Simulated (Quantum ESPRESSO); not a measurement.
## Collinear magnetic orders of CrTe2 with Quantum ESPRESSO

Wanted: the moments of CrTe2 and the energy of each order that was tried.

Main program and level: Quantum ESPRESSO 7.5; LDA; plane waves with GBRV 1.5 LDA potentials, no spin-orbit coupling.

Most raw output is cut from this account.

## 1. The structure

Symmetry: P-3m1, No. 164, trigonal system. Conventional cell: a = 3.863 Å, b = 3.863 Å, c = 6.200 Å, α = 90.00°, β = 90.00°, γ = 120.00°. Nearest to Cr lie 6 Te at 2.71 Å. Nearest to Te lie 3 Cr at 2.71 Å. Farther neighbours and most contacts between anions are not listed.

The cell comes from Materials Project 2023-11-01, a database of computed structures, and need not be the stable phase.

## 2. Run 1 (ferro +)

The signs are those of the starting moments on the seeded atoms, the atoms that are given a moment.

The input, pw.in:

```
&CONTROL
  calculation = 'scf'
  prefix = 'pwscf'
  outdir = './tmp'
  pseudo_dir = './pseudo'
  disk_io = 'nowf'
/
&SYSTEM
  ibrav = 0
  celldm(1) = 8
  nat = 3
  ntyp = 2
  ecutwfc = 40
  ecutrho = 280
  nbnd = 22
  occupations = 'smearing'
  smearing = 'fd'
  degauss = 0.00367493
  nspin = 2
  starting_magnetization(1) = 0.2143
  starting_magnetization(2) = 0
/
&ELECTRONS
  conv_thr = 6d-09
  electron_maxstep = 150
  mixing_beta = 0.3
/
ATOMIC_SPECIES
Cr     51.9961 cr_lda_v1.5.uspp.F.UPF
Te    127.6000 te_lda_v1.uspp.F.UPF
CELL_PARAMETERS alat
   0.9125628217029    0.0000000000000    0.0000000000000
  -0.4562814108632    0.7903025861580    0.0000000000000
   0.0000000000000    0.0000000000000    1.4644322082627
ATOMIC_POSITIONS crystal
Cr      0.0000000000    0.0000000000    0.5000000000
Te      0.3333333300    0.6666666700    0.2521245300
Te      0.6666666700    0.3333333300    0.7478754700
K_POINTS automatic
6 6 6 0 0 0
```

The run is started by

```
$ OMP_NUM_THREADS=1 mpirun -n 4 pw.x -nk 4 -in pw.in > pw.out
```

Wall time 30 s (4 MPI ranks of Arm Neoverse N1, shared host); peak memory 0.45 GiB.

Spin moment in the atom's sphere by atom:

```csv
atom,spin moment in the atom's sphere (μB)
Cr1,2.64
Te2,-0.14
Te3,-0.14
```

Read from the output:

```yaml
smearing_term_ts: 0.01611 eV
magnetization: 2.405 μB
absolute_magnetization: 3.306 μB
final_state: ferromagnetic
```

## 3. Run 2, typed as antiferro q=(0,1/2,1/2) +−

The cell is doubled to 6 atoms to hold this order. The wavevector q is in fractions of the reciprocal vectors of the crystal's primitive cell, as the cells of these inputs are built from it; moments change sign between cells as cos(2π q·R).

The input, pw.in:

```
&CONTROL
  calculation = 'scf'
  prefix = 'pwscf'
  outdir = './tmp'
  pseudo_dir = './pseudo'
  disk_io = 'nowf'
/
&SYSTEM
  ibrav = 0
  celldm(1) = 8
  nat = 6
  ntyp = 3
  ecutwfc = 40
  ecutrho = 280
  nbnd = 36
  occupations = 'smearing'
  smearing = 'fd'
  degauss = 0.00367493
  nspin = 2
  starting_magnetization(1) = 0.2143
  starting_magnetization(2) = -0.2143
  starting_magnetization(3) = 0
/
&ELECTRONS
  conv_thr = 1.2d-08
  electron_maxstep = 150
  mixing_beta = 0.3
/
ATOMIC_SPECIES
Cr1    51.9961 cr_lda_v1.5.uspp.F.UPF
Cr2    51.9961 cr_lda_v1.5.uspp.F.UPF
Te    127.6000 te_lda_v1.uspp.F.UPF
CELL_PARAMETERS alat
   0.9125628217029    0.0000000000000    0.0000000000000
  -0.9125628217265    1.5806051723159    0.0000000000000
  -0.4562814108632    0.7903025861580    1.4644322082627
ATOMIC_POSITIONS crystal
Cr1     0.0000000000    0.7500000000    0.5000000000
Cr2     0.0000000000    0.2500000000    0.5000000000
Te      0.3333333300    0.2072710700    0.2521245300
Te      0.3333333300    0.7072710700    0.2521245300
Te      0.6666666700    0.7927289300    0.7478754700
Te      0.6666666700    0.2927289300    0.7478754700
K_POINTS automatic
6 3 6 0 0 0
```

Run time: 2.2 min. Hardware: 4 MPI ranks; peak memory 0.96 GiB.

Spin moment in the atom's sphere by atom:

```csv
atom,spin moment in the atom's sphere (μB)
Cr1,2.58
Cr2,-2.58
Te3,0.02
Te4,-0.02
Te5,-0.02
Te6,0.02
```

Numbers from this step:

```
smearing term TS       : 0.02807 eV
magnetization          : 0 μB
absolute magnetization : 6.012 μB
final state            : antiferromagnetic
```

## 4. Start 3: antiferro q=(0,1/2,0) +−

The cell is doubled to 6 atoms to hold this order.

pw.in: that of step 3 with these lines changed.

```diff
@@ -35,10 +35,10 @@
   -0.9125628217265    1.5806051723159    0.0000000000000
-  -0.4562814108632    0.7903025861580    1.4644322082627
+   0.0000000000000    0.0000000000000    1.4644322082627
 ATOMIC_POSITIONS crystal
-Cr1     0.0000000000    0.7500000000    0.5000000000
-Cr2     0.0000000000    0.2500000000    0.5000000000
-Te      0.3333333300    0.2072710700    0.2521245300
-Te      0.3333333300    0.7072710700    0.2521245300
-Te      0.6666666700    0.7927289300    0.7478754700
-Te      0.6666666700    0.2927289300    0.7478754700
+Cr1     0.0000000000    0.0000000000    0.5000000000
+Cr2     0.0000000000    0.5000000000    0.5000000000
+Te      0.3333333300    0.3333333350    0.2521245300
+Te      0.3333333300    0.8333333350    0.2521245300
+Te      0.6666666700    0.1666666650    0.7478754700
+Te      0.6666666700    0.6666666650    0.7478754700
 K_POINTS automatic
```

It took 2 min on 4 MPI ranks; peak memory 0.97 GiB; 8.1 min of CPU time.

Spin moment in the atom's sphere by atom:

```csv
atom,spin moment in the atom's sphere (μB)
Cr1,2.58
Cr2,-2.58
Te3,0.02
Te4,-0.02
Te5,-0.02
Te6,0.02
```

Read from the output:

| Quantity | Value |
| --- | --- |
| smearing term TS | 0.02957 eV |
| magnetization | 0 μB |
| absolute magnetization | 6.018 μB |
| final state | antiferromagnetic |

## 5. Run 4 (no spin polarisation)

The input, pw.in:

```
&CONTROL
  calculation = 'scf'
  prefix = 'pwscf'
  outdir = './tmp'
  pseudo_dir = './pseudo'
  disk_io = 'nowf'
/
&SYSTEM
  ibrav = 0
  celldm(1) = 8
  nat = 3
  ntyp = 2
  ecutwfc = 40
  ecutrho = 280
  nbnd = 20
  occupations = 'smearing'
  smearing = 'fd'
  degauss = 0.00367493
/
&ELECTRONS
  conv_thr = 6d-09
  electron_maxstep = 150
  mixing_beta = 0.3
/
ATOMIC_SPECIES
Cr     51.9961 cr_lda_v1.5.uspp.F.UPF
Te    127.6000 te_lda_v1.uspp.F.UPF
CELL_PARAMETERS alat
   0.9125628217029    0.0000000000000    0.0000000000000
  -0.4562814108632    0.7903025861580    0.0000000000000
   0.0000000000000    0.0000000000000    1.4644322082627
ATOMIC_POSITIONS crystal
Cr      0.0000000000    0.0000000000    0.5000000000
Te      0.3333333300    0.6666666700    0.2521245300
Te      0.6666666700    0.3333333300    0.7478754700
K_POINTS automatic
6 6 6 0 0 0
```

It took 15 s on 4 MPI ranks; peak memory 0.39 GiB.

Numbers from this step:

- smearing term TS: 0.04847 eV
- final state: non-magnetic (no spin polarisation)

## 6. Energies of the orders

An order is kept where moments of 0.15 μB or more survive with the typed signs; meshes match where a doubled cell samples the same k points as the first cell.

Orders:

```csv
start,final state,typed order kept,energy over the lowest (meV a seeded atom),largest site moment (μB),net moment (μB a cell of the first run),mesh matched,CPU time (s)
ferro +,ferromagnetic,yes,0,2.638,2.405,yes,117.8
"antiferro q=(0,1/2,1/2) +-",antiferromagnetic,yes,66.3,2.58,0,yes,530.2
"antiferro q=(0,1/2,0) +-",antiferromagnetic,yes,62.4,2.579,0,yes,486
no spin polarisation,non-magnetic,-,673.7,0,0,yes,61.34
```

## 7. Couplings from the energies

E = −Σ J e·e over ordered pairs of unit vectors, so each pair counts twice. As many shells are taken as there are differences of energy, so the couplings are solved for and no residual tests the model; further shells are folded in, and shells whose pairs keep their relative signs in all orders cancel and are not probed. Couplings from the energies:

```csv
pair,distance (Å),neighbours an atom,J (meV)
Cr-Cr,3.863,6,7.8
Cr-Cr,6.2,2,0.9755
```

## 8. What came out

```
lowest state found                                                     : ferromagnetic (from ferro +)
largest site moment                                                    : 2.64 μB
next state with moments                                                : antiferromagnetic, 62.4 meV a seeded atom higher
state without moments                                                  : 674 meV a seeded atom higher
J of the weightiest shell (Cr-Cr, 3.86 Å; E = −Σ J e·e, ordered pairs) : 7.80 meV
```

In words: Forming the moments gains more than four times the spread of the orders, as local moments do. The largest moment changes by 2.2 % between the kept orders, as for well localised moments. This is the lowest of 4 collinear or spinless starts, no proof of the ground state.

[Logs and program files are shortened in this print: banners, set-up blocks, solver, clock and traceback lines can be left out without a mark of their own.]

[Logs are printed without paths, hosts, clocks, repeated set-up lines and the standing remarks that a program may print on its own settings, such as how far it seeks lower states.]

[Hosts, paths, dates, database ids (printed as entryN), source tags and the programs' standing remarks are cut or masked in the printed files.]

[Where a cell is said to come from a database of computed structures, the database is the Materials Project.]
